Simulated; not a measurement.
**2H-MoSe2 monolayer in a perpendicular field**

Wanted: the out-of-plane response of the 2H-MoSe2 monolayer. A positive field points along +c.

Method: plane-wave DFT, r2SCAN-D4, built-in PAW (set soft_1); PAW set soft_1, in the first sound run; inputs show where later runs differ.

The experiments to compare with:

“Electronic gap characterization at mesoscopic scale via scanning probe microscopy under ambient conditions” (2022, pmc:9359982) reports for MoSe2, by localized electric force microscopy (exfoliated monolayer on ITO glass, 300 K): band gap (electronic (quasiparticle) gap, monolayer) 2.22 ± 0.02 eV [monolayer on conducting ITO in ambient air; gap reduced by substrate screening].

**1. Set-up**

The cell holds 3 atoms: 2 Se and 1 Mo. Its edges and angles: a = 3.320 Å, b = 3.320 Å, c = 38.031 Å, α = 90.0°, β = 90.0°, γ = 120.0°. Vacuum lies along c.

**2. Relaxation**

The starting cell is a guess, so the in-plane lattice and the atoms are relaxed first, with the slab cut off from its images along the normal.

Contents of input.yaml:

```yaml
crystal:
  lattice:
    - [3.32, 0.0, 0.0]
    - [-1.66, 2.8752043406, 0.0]
    - [0.0, 0.0, 38.0310636746]
  atoms:
    - { symbol: Se, position: [0.3333333333, 0.6666666667, 0.4535765854] }
    - { symbol: Mo, position: [0.0, 0.0, 0.5] }
    - { symbol: Se, position: [0.3333333333, 0.6666666667, 0.5464234146] }
  periodic: [true, true, false]
kpoints:
  mp_grid: { grid: [12, 12, 1] }
hamiltonian:
  xc: r2scan
  dispersion: d4
  pseudopotentials: { kind: paw, paw: { folder: soft_1 } }
scf:
  occupations: { method: fermi_dirac, width: 0.05 }
  convergence: { dr2_threshold: 1.0e-09 }
relax:
  f_tol: 0.004
  max_steps: 90
  cell: {}
output:
  write_potential: true
  write_density: true
  volumetric_format: npy
```

Run with:

```sh
$ dft run input.yaml --threads 4 --pin off --max-ram 6144MiB --backend cpu --events-out ev --progress --plain --runs-dir out
```

Then come: atoms held, field 0; atoms held, field 0.1 V/Å; single point, field -0.1 V/Å; single point, field 0.5 V/Å; single point, field -0.3 V/Å; response, atoms held; field on, atoms free, field 0.1 V/Å; relaxing in the field, field -0.1 V/Å; response, atoms relaxed; same geometry, cutoff 420 eV, functional LDA; same geometry, cutoff 420 eV, functional LDA (run 2); response at this level; same geometry, cutoff 420 eV, functional PBE; same geometry, cutoff 420 eV, functional PBE (run 2); same geometry, cutoff 500 eV, functional r2SCAN; same geometry, cutoff 500 eV, functional r2SCAN (run 2); same geometry, cutoff 420 eV, functional HSE06; same geometry, cutoff 420 eV, functional HSE06 (run 2); side by side; the same run with other settings. Settings of the main run: cutoff 500 eV, 18×18×1 k-mesh, smearing width 0.05 eV, 1 layers, stack 2H-MoSe2 monolayer, PAW set soft 1.

What does the calculation give for the gap without field; equivalent conductor thickness, atoms held; and equivalent conductor thickness, atoms relaxed?

The induced dipole equals that of a perfect conductor 5.49 Å thick, while the outer atoms lie 3.31 Å apart; an out-of-plane ε follows only once a thickness t is chosen, by 1 − 1/ε = 5.49 Å / t. The gap stays within 0.01 eV of 1.56 eV over the fields run, up to 0.5 V/Å in size. The measured quasiparticle gap below is for a layer on a substrate, whose screening lowers it, so a free-standing Kohn-Sham gap can come near it by a cancelling of errors.

- gap without field: 1.56 eV
- ionisation energy, upper face: 5.55 eV
- electron affinity, upper face: 4.00 eV
- equivalent conductor thickness, atoms held: 5.49 Å
- equivalent conductor thickness, atoms relaxed: 5.49 Å
- equivalent conductor thickness, LDA: 5.55 Å
- equivalent conductor thickness, PBE: 5.55 Å
- equivalent conductor thickness, r2SCAN: 5.49 Å
- equivalent conductor thickness, HSE06: 5.49 Å

Semilocal functionals give gaps that are too small, and excitons are not included. Spin-orbit coupling is left out, which matters for the bands of elements this heavy.

Calculation against experiment:

| quantity | measured | r2SCAN-D4 | HSE06, on the mesh |
| --- | --- | --- | --- |
| band gap (electronic (quasiparticle) gap, monolayer, monolayer on a substrate) (eV) | 2.22 | 1.56 (-0.66 eV) | 1.91 (-0.31 eV) |

Measured values from pmc:9359982 (2022).

How well it matches: The band gap is off by -0.66 eV at r2SCAN-D4: a clear miss. Of the levels listed, nearest comes HSE06, on the mesh (-0.31 eV). Local and semilocal functionals usually give gaps below the measured ones. Zero-point and thermal motion shift the measured gap.

Wall times in the study that this comes from, which may hold more runs than are used here (MoSe2, 3 atoms), all on 4 threads of Arm Neoverse V2, shared host:

| run | level | k-mesh | cutoff | runs | wall time |
| --- | --- | --- | --- | --- | --- |
| cell relaxation | r2SCAN-D4 | 12×12×1 | 500 eV | 1 | 70 s |
| SCF, bands and DOS | r2SCAN-D4 | 18×18×1 | 500 eV | 2 | 23 to 24 s each |
| SCF and bands | r2SCAN-D4 | 18×18×1 | 500 eV | 3 | 20 to 21 s each |
| relaxation of atoms | r2SCAN-D4 | 12×12×1 | 500 eV | 2 | 22 to 23 s each |
| SCF | LDA | 6×6×1 | 420 eV | 2 | 1.4 s each |
| SCF | PBE | 6×6×1 | 420 eV | 2 | 1.5 s each |
| SCF | r2SCAN | 6×6×1 | 500 eV | 2 | 4.1 to 4.2 s each |
| SCF | HSE06 | 6×6×1 | 420 eV | 2 | 18 to 19 s each |
| SCF and bands (altered settings) | PBEsol+D4 | 18×18×1 | 550 eV | 1 | 13 s |
| SCF and bands (altered settings) | r2SCAN-D4 | 18×18×1 | 500 eV | 1 | 42 s |

[Logs are printed without paths, hosts, clocks, repeated set-up lines and the standing remarks that a program may print on its own settings, such as how far it seeks lower states.]

[Hosts, paths, dates, database ids (printed as entryN), source tags and the programs' standing remarks are cut or masked in the printed files.]

[Maps of the electrostatic potential energy from the program leave out the sawtooth potential of an applied field or a dipole correction, so their vacuum need not be flat; planar profiles and work functions include it.]
